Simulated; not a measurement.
# Cost against accuracy in the optics of Ti2CBr2 (model structure), part 2 of 2

Aim: to see which settings the spectrum of Ti2CBr2 (model structure) depends on, and what each costs. The cell was made here by substitution or stacking, whether or not such a phase is known.

DFT, PBE, plane-wave PAW, default files, scalar-relativistic, independent-particle optical response without local fields.

So far. Step 4 (Sum at the mesh points, 17×17×1): The sum runs over mesh points 0.13 Å⁻¹ apart with no interpolation, so peaks are partly noise of the mesh, and the Drude plasma energy, a sum over the Fermi surface, isn't converged. Step 6 (One more variant): The strongest peak, at 4.50 eV before, now lies at 10.7 eV, at about the same cost. The lines are 1.5 eV wide here and 0.05 eV there, which moves peaks by itself.

### 7. Spin-orbit coupling

Does spin-orbit coupling matter here? It needs spinor wave functions, so it costs several times more.

This step: DFT, PBE, plane-wave PAW, default files, with spin-orbit coupling, independent-particle optical response without local fields.

input.yaml reads:

```yaml
crystal:
  lattice:
    - [3.3201599595, 0.0, 0.0]
    - [-1.6600799797, 2.8753428695, 0.0]
    - [0.0, 0.0, 20.79]
  atoms:
    - { symbol: Br, position: [0.0, 0.0, 0.3607517786] }
    - { symbol: Br, position: [0.6666666667, 0.3333333333, 0.6392482214] }
    - { symbol: Ti, position: [0.0, 0.0, 0.5511123647] }
    - { symbol: Ti, position: [0.6666666667, 0.3333333333, 0.4488876353] }
    - { symbol: C, position: [0.3333333333, 0.6666666667, 0.5] }
kpoints:
  mp_grid: { grid: [12, 12, 1] }
scf:
  occupations: { method: fermi_dirac, width: 0.05 }
hamiltonian:
  xc: pbe
  pseudopotentials: { kind: paw_fr }
magnetization:
  noncollinear: true
  spin_orbit: true
output:
  optics:
    e_range: [0, 20]
    de: 0.05
    sigma: 0.05
    drude_damping: 0.1
    nscf_kmesh: { grid: [18, 18, 1] }
    bands: { spectra_wanted_up_to: 20 }
```

The run is started by

```
dft run input.yaml --threads 4 --pin off --max-ram 8192MiB --backend cpu --events-out ev --progress --plain --runs-dir out
```

Numbers of over 12 decimals in the logs are rounded to 6 here.

The log of the run:

```text
[...]
Crystal: 5 atoms, lattice volume = 198.474 Å³
Basis set: ecut = 420 eV, 3921 PW (Γ)
Bands: 52, of which v1, the nominal top of the filled ones, is band 42 counted from 1 (41 counted from 0)
[...]
k-points: 19 of 144
[...]
SCF 1 converged in 13 iterations: F = -10823.019008 eV  dr2 = 3.46e-12
[...]
SCF converged after 13 iterations
Magnetization: |M| = 0.0000 μB,  M = (+0.0000, +0.0000, +0.0000) μB
[...]
Free energy (F): -10823.019008 eV
[...]
Fermi energy:    2.021662 eV
[...]
(head of the table of spectra)
# intraband_term = drude
# n_periodic_directions = 2
[...]
# eps1_interband_at_0_completed(xx yy zz) = 49.331565 49.331565 5.376965
# k_sum = mesh_cells
# eps2_relative_error = 0.0012
# drude_weight_relative_error = 0.0035
# eps1_interband_at_0_relative_error = 0.0049
# f_sum_interband_n_eff(xx yy zz) = 31.220395 31.220395 31.776978
# f_sum_interband_n_eff_momentum_only(xx yy zz) = 27.672834 27.672834 28.117632
# fermi_ev = 2.042091
# fermi_mp_grid = 18 18 1
# fermi_mp_shift = 0 0 0
# occupation_method = fermi_dirac
# smearing_width_ev = 5e-2
# drude_damping_ev = 1e-1
[...]
# drude_plasma_energy_ev(xx yy zz) = 1.756783 1.756783 0.000000
# f_sum_intraband_n_eff(xx yy zz) = 0.444247 0.444247 0.000000
# f_sum_n_eff(xx yy zz) = 31.664642 31.664642 31.776978 of n_electrons = 42.000000
```

The job ended after 11 min (4 threads of Intel Xeon Platinum 8375C at 2.90GHz (Ice Lake), shared host; peak memory 3.3 GiB).

This step gave:

```
strongest absorbance peak                           : 4.496 eV
peak absorbance                                     : 26.94 %
bands summed                                        : 204
spectra valid up to                                 : 27.11 eV
program's estimate of the k-sum error in Im epsilon : 0.12 %
electrons in the f-sum                              : 31.66
```

The absorbance of the free sheet has structure finer than the step of the table below, so its rows give means over 0.5 eV, whole bins alone (the curve runs from 0.3 to 20 eV). Peaks (eV: height): base run 0.60: 18.4, 4.50: 27.3, 5.45: 20.4, 6.80: 17.8, 7.10: 16.3, 10.95: 25.2, 12.55: 17.3; spin-orbit coupling 0.60: 18.5, 4.50: 26.9, 5.45: 19.6, 6.80: 16.9, 7.10: 16.3, 10.90: 24.9, 12.60: 16.9.

The runs together. Absorbance of the free sheet against photon energy; means over each step:

| photon energy (eV) | base run (%) | spin-orbit coupling (%) |
| --- | --- | --- |
| 1.0 | 4.66 | 4.69 |
| 1.5 | 2.94 | 2.95 |
| 2.0 | 3.66 | 3.63 |
| 2.5 | 3.50 | 3.56 |
| 3.0 | 5.06 | 5.05 |
| 3.5 | 6.14 | 6.36 |
| 4.0 | 12.3 | 12.3 |
| 4.5 | 21.8 | 21.6 |
| 5.0 | 14.5 | 14.6 |
| 5.5 | 17.7 | 17.6 |
| 6.0 | 9.40 | 9.48 |
| 6.5 | 10.4 | 10.4 |
| 7.0 | 13.4 | 13.4 |
| 7.5 | 8.93 | 9.13 |
| 8.0 | 13.0 | 12.9 |
| 8.5 | 10.4 | 10.2 |
| 9.0 | 10.7 | 11.0 |
| 9.5 | 18.8 | 18.8 |
| 10.0 | 20.0 | 20.0 |
| 10.5 | 21.5 | 21.4 |
| 11.0 | 21.1 | 21.1 |
| 11.5 | 15.5 | 15.4 |
| 12.0 | 14.5 | 14.5 |
| 12.5 | 15.8 | 15.5 |
| 13.0 | 13.8 | 13.9 |
| 13.5 | 13.0 | 13.0 |
| 14.0 | 11.3 | 11.4 |
| 14.5 | 9.97 | 9.96 |
| 15.0 | 10.2 | 10.2 |
| 15.5 | 9.80 | 9.78 |
| 16.0 | 8.59 | 8.66 |
| 16.5 | 8.10 | 8.05 |
| 17.0 | 6.66 | 6.70 |
| 17.5 | 6.29 | 6.31 |
| 18.0 | 5.56 | 5.55 |
| 18.5 | 4.88 | 4.91 |
| 19.0 | 4.45 | 4.45 |
| 19.5 | 3.93 | 4.00 |

The strongest peak stays at 4.50 eV, at 15 times the base run's time.

### 8. Functional PBEsol

Another local or semilocal functional on the same cell shows how much of the result is the choice of functional.

This step: DFT, PBEsol, plane-wave PAW, default files, scalar-relativistic, independent-particle optical response without local fields.

Changes to input.yaml since step 7:

```diff
@@ -16,7 +16,4 @@
 hamiltonian:
-  xc: pbe
-  pseudopotentials: { kind: paw_fr }
-magnetization:
-  noncollinear: true
-  spin_orbit: true
+  xc: pbesol
+  pseudopotentials: { kind: paw }
 output:
```

The log of the run:

```text
[...]
Crystal: 5 atoms, lattice volume = 198.474 Å³
Basis set: ecut = 420 eV, 3921 PW (Γ)
Bands: 26, of which v1, the nominal top of the filled ones, is band 21 counted from 1 (20 counted from 0)
[...]
k-points: 19 of 144
[...]
SCF 1 converged in 10 iterations: F = -10673.295691 eV  dr2 = 7.80e-12
[...]
SCF converged after 10 iterations
Free energy (F): -10673.295691 eV
[...]
Fermi energy:    1.934161 eV
[...]
(head of the table of spectra)
# intraband_term = drude
# n_periodic_directions = 2
[...]
# eps1_interband_at_0_completed(xx yy zz) = 50.723130 50.723130 5.386424
# k_sum = mesh_cells
# eps2_relative_error = 0.0013
# drude_weight_relative_error = 0.0037
# eps1_interband_at_0_relative_error = 0.0062
# f_sum_interband_n_eff(xx yy zz) = 31.263945 31.263945 31.824339
# f_sum_interband_n_eff_momentum_only(xx yy zz) = 27.733528 27.733528 28.190498
# fermi_ev = 1.954898
# fermi_mp_grid = 18 18 1
# fermi_mp_shift = 0 0 0
# occupation_method = fermi_dirac
# smearing_width_ev = 5e-2
# drude_damping_ev = 1e-1
[...]
# drude_plasma_energy_ev(xx yy zz) = 1.777183 1.777183 0.000000
# f_sum_intraband_n_eff(xx yy zz) = 0.454624 0.454624 0.000000
# f_sum_n_eff(xx yy zz) = 31.718569 31.718569 31.824339 of n_electrons = 42.000000
```

It took 43 s on 4 threads; peak memory 1.5 GiB; 2.7 min of CPU time.

This step gave:

| Property | Result |
| --- | --- |
| strongest absorbance peak | 4.508 eV |
| peak absorbance | 27.04 % |
| bands summed | 103 |
| spectra valid up to | 27.42 eV |
| program's estimate of the k-sum error in Im epsilon | 0.13 % |
| electrons in the f-sum | 31.72 |

The absorbance of the free sheet has structure finer than the step of the table below, so its rows give means over 0.5 eV, whole bins alone (the curve runs from 0.3 to 20 eV). Peaks (eV: height): base run 0.60: 18.4, 4.50: 27.3, 5.45: 20.4, 6.80: 17.8, 7.10: 16.3, 10.95: 25.2, 12.55: 17.3; functional PBEsol 0.60: 18.5, 4.50: 27.0, 5.45: 20.6, 6.80: 17.9, 9.40: 22.0, 10.90: 24.5, 12.55: 17.1.

The runs together. Absorbance of the free sheet against photon energy; means over each step:

```csv
photon energy (eV),base run (%),functional PBEsol (%)
1.0,4.66,4.74
1.5,2.94,2.90
2.0,3.66,3.71
2.5,3.50,3.54
3.0,5.06,5.19
3.5,6.14,6.19
4.0,12.3,12.3
4.5,21.8,21.9
5.0,14.5,14.8
5.5,17.7,17.9
6.0,9.40,9.65
6.5,10.4,10.4
7.0,13.4,13.9
7.5,8.93,9.38
8.0,13.0,13.3
8.5,10.4,10.6
9.0,10.7,11.9
9.5,18.8,20.0
10.0,20.0,20.0
10.5,21.5,21.2
11.0,21.1,20.7
11.5,15.5,15.4
12.0,14.5,14.0
12.5,15.8,15.6
13.0,13.8,13.6
13.5,13.0,12.7
14.0,11.3,11.0
14.5,9.97,9.71
15.0,10.2,10.1
15.5,9.80,9.74
16.0,8.59,8.42
16.5,8.10,7.85
17.0,6.66,6.50
17.5,6.29,6.09
18.0,5.56,5.50
18.5,4.88,4.75
19.0,4.45,4.34
19.5,3.93,3.87
```

The strongest peak hardly moves (4.502 to 4.508 eV), at about the same cost.

### 9. Summary of results

| Property | Result |
| --- | --- |
| strongest absorbance peak | 4.50 eV |
| peak absorbance | 27.3 % |

**Reading.** In the base run the highest peak of the absorbance, the carriers’ rise at the lowest energies apart, is 27.3 % of normally incident light, at 4.50 eV (E ∥ x, up to 20 eV). The carriers' damping of 0.1 eV is typed, not computed; it shapes the response at the lowest energies. The run has no spin polarisation; magnetic order or correlation, untested here, could change the spectrum. In the base run the cell is 20.8 Å high, and the in-plane polarisability is (ε − 1) times that height over 4π; a run in another cell uses its own height. The Fermi-Dirac width of 0.05 eV acts as an electron temperature of 580 K in the carriers' term.

[Logs are printed without paths, hosts, clocks, repeated set-up lines and the standing remarks that a program may print on its own settings, such as how far it seeks lower states.]

[Hosts, paths, dates, database ids (printed as entryN), source tags and the programs' standing remarks are cut or masked in the printed files.]
